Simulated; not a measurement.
# Collinear magnetic orders of MnPd3

A self-consistent run ends on one state, which hangs on the start. Several orders of MnPd3 are therefore started and their energies compared.

Method: PBE; plane-wave spin-polarised DFT, collinear, default PAW files, self-consistent single point.

## (1) Set-up

It takes space group I4/mmm (No. 139, tetragonal). Conventional cell: a = 3.913 Å, b = 3.913 Å, c = 15.496 Å, α = 90.00°, β = 90.00°, γ = 90.00°. Mn has 12 Pd at 2.75 to 2.77 Å nearest. Pd has 8 Pd at 2.75 to 2.77 Å and 4 Mn at 2.76 Å nearest. Pd has 4 Mn at 2.75 Å and 8 Pd at 2.76 to 2.77 Å nearest. Nearest to Pd lie 8 Pd at 2.75 to 2.76 Å and 4 Mn at 2.77 Å. Farther neighbours are not listed.

## (2) Run 1 (ferro ++)

The first start has every moment pointing the same way.

File input.yaml:

```yaml
crystal:
  lattice:
    - [-1.9565, 1.9565, 7.748]
    - [1.9565, -1.9565, 7.748]
    - [1.9565, 1.9565, -7.748]
  atoms:
    - { symbol: Mn, position: [0.12465, 0.12465, 0.0], spin: 3.5 }
    - { symbol: Mn, position: [0.87535, 0.87535, 0.0], spin: 3.5 }
    - { symbol: Pd, position: [0.75, 0.25, 0.5] }
    - { symbol: Pd, position: [0.25, 0.75, 0.5] }
    - { symbol: Pd, position: [0.5, 0.0, 0.5] }
    - { symbol: Pd, position: [0.0, 0.5, 0.5] }
    - { symbol: Pd, position: [0.3745, 0.3745, 0.0] }
    - { symbol: Pd, position: [0.6255, 0.6255, 0.0] }
magnetization:
  spin_polarized: true
kpoints:
  mp_grid: { grid: [12, 12, 12] }
hamiltonian:
  xc: pbe
scf:
  occupations: { method: fermi_dirac, width: 0.1 }
  lower_state_search: "off"
checkpoint:
  write: ground.run
  compress: false
  write_wavefunctions: false
  write_every: 100000
```

Launch:

```bash
$ dft run input.yaml --threads 4 --pin off --max-ram 8192MiB --backend cpu --events-out ev --progress --plain --runs-dir out
```

Numbers of over 12 decimals in the logs are rounded to 6 here.

Output:

```text
basis.fft_grid_basis auto: the FFT boxes are laid along the combinations [[1, 0, 1], [0, 1, 1], [0, 0, 1]] of the cell's own vectors, 3.913, 3.913 and 8.227 Å long. The dense box has 27×27×60 points. Along the cell's own vectors, as sized, it would have 60×60×60, 4.94 times as many. Of the 16 symmetry operations that the crystal satisfies within crystal.symmetry.tolerance (time reversal apart; of a slab, those that k [...]
Engine: dft, x86_64-unknown-linux-gnu
Pseudopotentials: kind: paw
Pseudopotential: Mn, paw, valence charge 15, recommended cutoff 420 eV (normal), Mn.paw
Pseudopotential: Pd, paw, valence charge 18, recommended cutoff 420 eV (normal), Pd.paw
Functional definition: PBE
  parameter kappa = 0.804
  parameter beta = 0.066725
  exchange = pbe_x(kappa = kappa, mu = beta*pi^2/3)
  correlation = pbe_c(beta = beta)
Crystal: 8 atoms, lattice volume = 118.634 Å³
Basis set: ecut = 420 eV, 2349 PW (Γ), FFT grids on a1+a3, a2+a3, a3
Bands: 87, of which v1, the nominal top of the filled ones, is band 69 counted from 1 (68 counted from 0)
Symmetry: 16 space group operations
Space group: I4/mmm (ITA 139), of the structure as read, at distance tolerance 4.9e-5 Å
Magnetic group: BNS 139.531 (UNI 1191), of the structure as read, at distance tolerance 4.9e-5 Å
k-points: 163 of 1728
Non-local potential: Mn, projectors of the file, l = 0: 3, l = 1: 2, l = 2: 3, l = 3: 1
Non-local potential: Pd, projectors of the file, l = 0: 2, l = 1: 2, l = 2: 2, l = 3: 1
PAW form: soft (Blöchl's): semilocal exchange-correlation on the pseudo side does not see the compensation charge
PAW one-centre angular grid: Mn, 590 points (default); XC on 64 Gauss nodes
PAW one-centre angular grid: Pd, 590 points (default); XC on 64 Gauss nodes
Initial density: superposition of atomic densities (chi_scale 0.1, normalization cell, long waves kept (reshape's long-wave potential 0.00 eV rms))
Starting moments: Σ|m| = 7 μB on 2 of 8 sites
Initial wavefunctions: pseudopotential atomic-orbital guess
Functional: x = pbe(κ = 0.804, μ = 0.219515), c = pbe(β = 0.066725)
SCF iter   1: F=—  HF=-49692.103850 eV  |F-HF|=—  |Δ(HF+E_count)|=         —  Δρ=4.22e-1 (↑1.99e-1 ↓4.22e-1)  dr2=6.01e2  dr2_m=2.15e1  M=0.912 μB ∫|m|=0.927 μB  β_m=0.30  ethr=3.10e-3  ⟨swp⟩=5.1  Hψ=95485  notcnv=0  defer=705
preconditioner: auto → Kerker (q_TF=auto, 2.798 Å⁻¹)  [metal: Δε(μ)=0.000 eV  Ē_g=7.922 eV  σ=0.100 eV  W_gap=0.00  n_scr=50 (ndim 8)  ℏωp=29.3 eV  f_vac=0.000  D(μ)=13.06/eV (n_scr^D=162)]
spin=Collinear: Kerker preconditioning applied to the charge; magnetization (m = ρ↑ − ρ↓) channel mixes plain (no charge-response kernel on spin).
SCF iter   2: F=—  HF=-49650.258034 eV  |F-HF|=—  |Δ(HF+E_count)|=    4.18e1  Δρ=2.37e-1 (↑2.37e-1 ↓1.09e-1)  dr2=1.22e2  dr2_m=4.67e0  M=4.799 μB ∫|m|=5.044 μB  β_m=0.30  ethr=3.10e-3  ⟨swp⟩=4.0  Hψ=68865  notcnv=0  defer=1278
SCF iter   3: F=—  HF=-49637.791667 eV  |F-HF|=—  |Δ(HF+E_count)|=    1.25e1  Δρ=5.14e-2 (↑3.21e-2 ↓5.14e-2)  dr2=7.38e0  dr2_m=3.96e-1  M=7.676 μB ∫|m|=7.898 μB  β_m=0.30  ethr=3.10e-3  ⟨swp⟩=4.0  Hψ=63398  notcnv=0  defer=1609
SCF iter   4: F=—  HF=-49636.406235 eV  |F-HF|=—  |Δ(HF+E_count)|=    1.39e0  Δρ=4.66e-2 (↑4.66e-2 ↓2.55e-2)  dr2=1.41e0  dr2_m=1.21e0  M=8.433 μB ∫|m|=8.606 μB  β_m=0.30  ethr=3.10e-3  ⟨swp⟩=2.7  Hψ=51895  notcnv=0  defer=1616
SCF iter   5: F=—  HF=-49636.362440 eV  |F-HF|=—  |Δ(HF+E_count)|=   4.38e-2  Δρ=3.16e-2 (↑2.11e-2 ↓3.16e-2)  dr2=3.51e-1  dr2_m=6.40e-1  M=8.529 μB ∫|m|=8.704 μB  β_m=0.30  ethr=1.02e-3  ⟨swp⟩=2.5  Hψ=41587  notcnv=0  defer=1541
Mixer restart at iter 5: flushing history
spin-set hold released at iteration 5 (the charge has settled, or the pull on large starting moments outlasts its swing): the magnetisation degrees of freedom join the quasi-Newton model from the next iteration; the mixer history was flushed
SCF iter   6: F=—  HF=-49636.430016 eV  |F-HF|=—  |Δ(HF+E_count)|=   6.76e-2  Δρ=2.12e-2 (↑2.06e-2 ↓2.12e-2)  dr2=1.44e-1  dr2_m=4.36e-1  M=8.674 μB ∫|m|=8.879 μB  β_m=0.65  ethr=2.54e-4  ⟨swp⟩=2.1  Hψ=34036  notcnv=0  defer=1552
SCF iter   7: F=—  HF=-49636.576988 eV  |F-HF|=—  |Δ(HF+E_count)|=   1.47e-1  Δρ=1.79e-2 (↑6.78e-3 ↓1.79e-2)  dr2=5.78e-1  dr2_m=6.19e-2  M=8.874 μB ∫|m|=9.092 μB  β_m=0.71  ethr=1.05e-4  ⟨swp⟩=2.6  Hψ=45295  notcnv=0  defer=1552
SCF iter   8: F=—  HF=-49636.549311 eV  |F-HF|=—  |Δ(HF+E_count)|=   2.77e-2  Δρ=1.91e-3 (↑1.91e-3 ↓1.63e-3)  dr2=1.98e-2  dr2_m=5.38e-4  M=9.116 μB ∫|m|=9.389 μB  β_m=0.72  ethr=1.05e-4  ⟨swp⟩=2.0  Hψ=46846  notcnv=0  defer=1571
SCF iter   9: F=—  HF=-49636.548798 eV  |F-HF|=—  |Δ(HF+E_count)|=   5.12e-4  Δρ=9.98e-4 (↑9.98e-4 ↓8.93e-4)  dr2=7.53e-3  dr2_m=1.75e-4  M=9.128 μB ∫|m|=9.404 μB  β_m=0.74  ethr=1.44e-5  ⟨swp⟩=1.8  Hψ=36418  notcnv=0  defer=1551
SCF iter  10: F=—  HF=-49636.548808 eV  |F-HF|=—  |Δ(HF+E_count)|=   9.57e-6  Δρ=7.51e-4 (↑3.42e-4 ↓7.51e-4)  dr2=1.38e-3  dr2_m=1.15e-4  M=9.138 μB ∫|m|=9.419 μB  β_m=0.81  ethr=5.46e-6  ⟨swp⟩=1.0  Hψ=27046  notcnv=0  defer=1551
SCF iter  11: F=—  HF=-49636.548806 eV  |F-HF|=—  |Δ(HF+E_count)|=   2.13e-6  Δρ=4.06e-4 (↑4.00e-4 ↓4.06e-4)  dr2=7.28e-4  dr2_m=4.79e-5  M=9.147 μB ∫|m|=9.429 μB  β_m=0.87  ethr=9.99e-7  ⟨swp⟩=2.3  Hψ=44091  notcnv=0  defer=1551
SCF iter  12: F=—  HF=-49636.548767 eV  |F-HF|=—  |Δ(HF+E_count)|=   3.84e-5  Δρ=1.58e-4 (↑1.58e-4 ↓1.48e-4)  dr2=1.21e-4  dr2_m=6.36e-6  M=9.154 μB ∫|m|=9.437 μB  β_m=0.73  ethr=5.28e-7  ⟨swp⟩=1.5  Hψ=28983  notcnv=0  defer=1551
SCF iter  13: F=—  HF=-49636.548759 eV  |F-HF|=—  |Δ(HF+E_count)|=   8.84e-6  Δρ=6.08e-5 (↑6.08e-5 ↓3.82e-5)  dr2=9.67e-6  dr2_m=8.80e-7  M=9.157 μB ∫|m|=9.440 μB  β_m=0.84  ethr=8.77e-8  ⟨swp⟩=2.5  Hψ=36418  notcnv=0  defer=1551
SCF iter  14: F=—  HF=-49636.548741 eV  |F-HF|=—  |Δ(HF+E_count)|=   1.73e-5  Δρ=2.84e-5 (↑2.84e-5 ↓1.10e-5)  dr2=1.81e-6  dr2_m=9.60e-8  M=9.158 μB ∫|m|=9.442 μB  β_m=0.92  ethr=7.01e-9  ⟨swp⟩=1.2  Hψ=28206  notcnv=0  defer=1551
SCF iter  15: F=—  HF=-49636.548741 eV  |F-HF|=—  |Δ(HF+E_count)|=   1.47e-7  Δρ=5.92e-6 (↑4.16e-6 ↓5.92e-6)  dr2=1.53e-7  dr2_m=4.61e-9  M=9.158 μB ∫|m|=9.442 μB  β_m=0.93  ethr=1.31e-9  ⟨swp⟩=1.6  Hψ=29858  notcnv=0  defer=1551
SCF iter  16: F=-49636.548741 eV  HF=-49636.548741 eV  |F-HF|=1.91e-8  |Δ(HF+E_count)|=   8.29e-9  Δρ=1.99e-6 (↑1.77e-6 ↓1.99e-6)  dr2=2.14e-8  dr2_m=3.12e-10  M=9.158 μB ∫|m|=9.442 μB  ethr=7.25e-11  ⟨swp⟩=2.0  Hψ=50730  notcnv=0
SCF 1 converged in 16 iterations: F = -49636.548741 eV  dr2 = 2.14e-8
  greatest PAW one-centre occupation: 1.002 electrons in one spin orbital (limit 2), on the Mn atom at site 1 (counted from 0), in its partial waves of l = 1
SCF converged after 16 iterations
Magnetization: 9.1585 μB (73.5792 up, 64.4208 down)
Absolute magnetization: 9.4436 μB (∫|ρ↑−ρ↓|, with the PAW one-centre terms)
Spin contamination: 0.4536 ħ² per cell (⟨S²⟩ above its minimum at these occupations)
Per-site moments (μB) at R_I (Å): [(3.942192, 1.134103), (3.942192, 1.134103), (0.190671, 1.133430), (0.190671, 1.133430), (0.169544, 1.134103), (0.169544, 1.134103), (0.181116, 1.133430), (0.181116, 1.133430)]
Free energy (F): -49636.548741 eV
Harris-Foulkes:  -49636.548741 eV  (|F-HF|=1.91e-8)
Internal energy: -49636.320305 eV  (E = F + TS)
E sigma→0 (E₀):  -49636.434523 eV
Entropy (-TS):   -0.228436 eV (-28.555 meV/atom)
Fermi energy:    18.452551 eV
--- Per-component energies (eV) ---
  E_band       = -1340.148629
  E_kinetic    = 3686.716947
  E_local      = -14454.936983  (includes V_loc(G=0)·N_el)
  E_nonlocal   = 1798.107660
  E_hartree    = 5888.081736
  E_xc         = -1238.383682
  E_vxc        = -1559.320643  (∫ρ·V_xc dr)
  E_paw        = -25110.031732  (= ΣΔE_a)
  E_vpaw       = -2586.879425  (= ΣTr[D̂ρ^β])
  E_aug_tail   = 0.001452  (compensation charges beyond the density's cutoff)
  E_ewald      = -20205.875703
  E_smearing   = -0.228436  (= −TS)
  E_closure    = 0.000000  (closes the sum)
  Σ components = -49636.548741   (vs F -49636.548741, Δ=0.00e0)
```

Wall time 47 s (4 threads of Intel Xeon Platinum 8488C (Sapphire Rapids), shared host); peak memory 2.1 GiB; 3 min of CPU time.

Site moment by atom:

```tsv
atom	site moment (μB)
Mn1	3.94
Mn2	3.94
Pd3	0.19
Pd4	0.19
Pd5	0.17
Pd6	0.17
Pd7	0.18
Pd8	0.18
```

The run ends ferromagnetic, with moments up to 3.94 μB.

## (3) Start 2: antiferro +−

Opposed moments come next; the k mesh has the same density, so that energies compare.

Changes to input.yaml since step 2:

```diff
@@ -7,3 +7,3 @@
     - { symbol: Mn, position: [0.12465, 0.12465, 0.0], spin: 3.5 }
-    - { symbol: Mn, position: [0.87535, 0.87535, 0.0], spin: 3.5 }
+    - { symbol: Mn, position: [0.87535, 0.87535, 0.0], spin: -3.5 }
     - { symbol: Pd, position: [0.75, 0.25, 0.5] }
```

Output:

```text
[...]
Crystal: 8 atoms, lattice volume = 118.634 Å³
Basis set: ecut = 420 eV, 2349 PW (Γ), FFT grids on a1+a3, a2+a3, a3
Bands: 87, of which v1, the nominal top of the filled ones, is band 69 counted from 1 (68 counted from 0)
Symmetry: 8 space group operations
[...]
k-points: 163 of 1728 (time reversal used)
[...]
Starting moments: Σ|m| = 7 μB on 2 of 8 sites
Starting magnetic order: antiferromagnet; an inversion exchanges its spin sublattices: spin-degenerate at every k-point
[...]
SCF iter   1: F=—  HF=-49692.107299 eV  |F-HF|=—  |Δ(HF+E_count)|=         —  Δρ=3.30e-1 (↑3.30e-1 ↓3.30e-1)  dr2=6.01e2  dr2_m=2.15e1  M=-0.000 μB ∫|m|=0.832 μB  β_m=0.30  ethr=3.10e-3  ⟨swp⟩=5.0  Hψ=93586  notcnv=0  defer=917
[...]
SCF iter  19: F=-49636.683844 eV  HF=-49636.683844 eV  |F-HF|=3.34e-9  |Δ(HF+E_count)|=   2.41e-9  Δρ=8.09e-7 (↑8.09e-7 ↓5.71e-7)  dr2=3.93e-9  dr2_m=5.69e-11  M=-0.000 μB ∫|m|=8.741 μB  ethr=3.50e-11  ⟨swp⟩=1.0  Hψ=56541  notcnv=0
SCF 1 converged in 19 iterations: F = -49636.683844 eV  dr2 = 3.93e-9
[...]
SCF converged after 19 iterations
an eigenvalue changed by more than its tolerance at an iteration that met the thresholds in force, so the SCF went on 1 time: the last check found none over its tolerance
Magnetization: -0.0000 μB (69.0000 up, 69.0000 down)
Absolute magnetization: 8.7600 μB (∫|ρ↑−ρ↓|, with the PAW one-centre terms)
[...]
Per-site moments (μB) at R_I (Å): [(3.899059, 1.134103), (-3.899060, 1.134103), (-7.455441422045244e-7, 1.133430), (-7.455441415215065e-7, 1.133430), (-9.477920014580065e-7, 1.134103), (-9.477920015260178e-7, 1.134103), (-0.108733, 1.133430), (0.108731, 1.133430)]
Free energy (F): -49636.683844 eV
[...]
Internal energy: -49636.468214 eV  (E = F + TS)
E sigma→0 (E₀):  -49636.576029 eV
Entropy (-TS):   -0.215630 eV (-26.954 meV/atom)
Fermi energy:    18.478386 eV
[...]
```

Elapsed: 97 s, on 4 threads; peak memory 2.2 GiB; 6.4 min of CPU time.

Site moment by atom:

```tsv
atom	site moment (μB)
Mn1	3.90
Mn2	-3.90
Pd3	0.00
Pd4	0.00
Pd5	0.00
Pd6	0.00
Pd7	-0.11
Pd8	0.11
```

The run ends antiferromagnetic, with moments up to 3.90 μB, 16.9 meV an atom below the first run in free energy.

## (4) Order 3, typed as antiferro q=(1/2,1/2,1/2) +−+−

Wavevectors q are in fractions of the reciprocal vectors of the first cell as typed.

This order needs a doubled cell of 16 atoms.

File input.yaml:

```yaml
crystal:
  lattice:
    - [-3.913, 3.913, 15.496]
    - [0.0, 0.0, 15.496]
    - [0.0, 3.913, 0.0]
  atoms:
    - { symbol: Mn, position: [0.0, 0.12465, 0.0], spin: 3.5 }
    - { symbol: Mn, position: [0.5, 0.12465, 0.0], spin: -3.5 }
    - { symbol: Mn, position: [0.0, 0.87535, 0.0], spin: 3.5 }
    - { symbol: Mn, position: [0.5, 0.87535, 0.0], spin: -3.5 }
    - { symbol: Pd, position: [0.0, 0.25, 0.5] }
    - { symbol: Pd, position: [0.5, 0.25, 0.5] }
    - { symbol: Pd, position: [0.5, 0.75, 0.5] }
    - { symbol: Pd, position: [0.0, 0.75, 0.5] }
    - { symbol: Pd, position: [0.0, 0.0, 0.5] }
    - { symbol: Pd, position: [0.5, 0.0, 0.5] }
    - { symbol: Pd, position: [0.5, 0.5, 0.5] }
    - { symbol: Pd, position: [0.0, 0.5, 0.5] }
    - { symbol: Pd, position: [0.0, 0.3745, 0.0] }
    - { symbol: Pd, position: [0.5, 0.3745, 0.0] }
    - { symbol: Pd, position: [0.0, 0.6255, 0.0] }
    - { symbol: Pd, position: [0.5, 0.6255, 0.0] }
magnetization:
  spin_polarized: true
kpoints:
  mp_grid: { grid: [6, 12, 12] }
hamiltonian:
  xc: pbe
scf:
  occupations: { method: fermi_dirac, width: 0.1 }
  lower_state_search: "off"
checkpoint:
  write: ground.run
  compress: false
  write_wavefunctions: false
  write_every: 100000
```

Output:

```text
[...]
Crystal: 16 atoms, lattice volume = 237.268 Å³
Basis set: ecut = 420 eV, 4675 PW (Γ)
Bands: 174, of which v1, the nominal top of the filled ones, is band 138 counted from 1 (137 counted from 0)
Symmetry: 16 space group operations
[...]
k-points: 100 of 864
[...]
Starting moments: Σ|m| = 14 μB on 4 of 16 sites
[...]
Free energy (F): -99273.343842 eV
[...]
Internal energy: -99272.904167 eV  (E = F + TS)
E sigma→0 (E₀):  -99273.124004 eV
Entropy (-TS):   -0.439676 eV (-27.480 meV/atom)
Fermi energy:    18.448654 eV
[...]
[key lines of the parts left out:]
SCF converged after 18 iterations
Magnetization: 0.0000 μB (138.0000 up, 138.0000 down)
```

Run time: 84 s. Hardware: 4 threads; peak memory 4.5 GiB; 5.5 min of CPU time.

Site moment by atom:

```tsv
atom	site moment (μB)
Mn1	3.91
Mn2	-3.91
Mn3	3.91
Mn4	-3.91
Pd5	0.00
Pd6	0.00
Pd7	0.00
Pd8	0.00
Pd9	0.18
Pd10	-0.18
Pd11	0.18
Pd12	-0.18
Pd13	-0.15
Pd14	0.15
Pd15	-0.15
Pd16	0.15
```

The run ends antiferromagnetic, with moments up to 3.91 μB, 15.4 meV an atom below the first run in free energy.

## (5) Start 4: antiferro q=(0,0,1/2) +−−+

A self-consistent run from these starting moments shows which magnetic state they lead to.

This order needs a doubled cell of 16 atoms.

This run holds the same structure in another cell (a 16.454 → 8.227 Å, b 15.496 → 8.227 Å, c 3.913 → 16.454 Å, α 90.0 → 152.5°, β 76.2 → 152.5°, γ 19.7 → 39.3°).

File input.yaml:

```yaml
crystal:
  lattice:
    - [-1.9565, 1.9565, 7.748]
    - [1.9565, -1.9565, 7.748]
    - [3.913, 3.913, -15.496]
  atoms:
    - { symbol: Mn, position: [0.12465, 0.12465, 0.0], spin: 3.5 }
    - { symbol: Mn, position: [0.12465, 0.12465, 0.5], spin: -3.5 }
    - { symbol: Mn, position: [0.87535, 0.87535, 0.0], spin: -3.5 }
    - { symbol: Mn, position: [0.87535, 0.87535, 0.5], spin: 3.5 }
    - { symbol: Pd, position: [0.75, 0.25, 0.25] }
    - { symbol: Pd, position: [0.75, 0.25, 0.75] }
    - { symbol: Pd, position: [0.25, 0.75, 0.25] }
    - { symbol: Pd, position: [0.25, 0.75, 0.75] }
    - { symbol: Pd, position: [0.5, 0.0, 0.25] }
    - { symbol: Pd, position: [0.5, 0.0, 0.75] }
    - { symbol: Pd, position: [0.0, 0.5, 0.25] }
    - { symbol: Pd, position: [0.0, 0.5, 0.75] }
    - { symbol: Pd, position: [0.3745, 0.3745, 0.0] }
    - { symbol: Pd, position: [0.3745, 0.3745, 0.5] }
    - { symbol: Pd, position: [0.6255, 0.6255, 0.0] }
    - { symbol: Pd, position: [0.6255, 0.6255, 0.5] }
magnetization:
  spin_polarized: true
kpoints:
  mp_grid: { grid: [12, 12, 6] }
hamiltonian:
  xc: pbe
scf:
  occupations: { method: fermi_dirac, width: 0.1 }
  lower_state_search: "off"
checkpoint:
  write: ground.run
  compress: false
  write_wavefunctions: false
  write_every: 100000
```

Output:

```text
[...]
Crystal: 16 atoms, lattice volume = 237.268 Å³
Basis set: ecut = 420 eV, 4623 PW (Γ), FFT grids on a1+a2+a3, a2, −a1+a2
Bands: 174, of which v1, the nominal top of the filled ones, is band 138 counted from 1 (137 counted from 0)
Symmetry: 8 space group operations
[...]
k-points: 154 of 864
[...]
Starting moments: Σ|m| = 14 μB on 4 of 16 sites
[...]
Free energy (F): -99273.068976 eV
[...]
Internal energy: -99272.626216 eV  (E = F + TS)
E sigma→0 (E₀):  -99272.847596 eV
Entropy (-TS):   -0.442760 eV (-27.672 meV/atom)
Fermi energy:    18.516182 eV
[...]
[key lines of the parts left out:]
SCF converged after 15 iterations
Magnetization: 0.0000 μB (138.0000 up, 138.0000 down)
```

Elapsed: 1.8 min, on 4 threads; peak memory 6 GiB.

The run ends antiferromagnetic, with moments up to 3.93 μB, 1.78 meV an atom above the first run in free energy.

(Continued in part 2 of 2.)

[Logs and program files are shortened in this print: banners, set-up blocks, solver, clock and traceback lines can be left out without a mark of their own.]

[Logs are printed without paths, hosts, clocks, repeated set-up lines and the standing remarks that a program may print on its own settings, such as how far it seeks lower states.]

[Hosts, paths, dates, database ids (printed as entryN), source tags and the programs' standing remarks are cut or masked in the printed files.]

[Where a cell is said to come from a database of computed structures, the database is the Materials Project.]
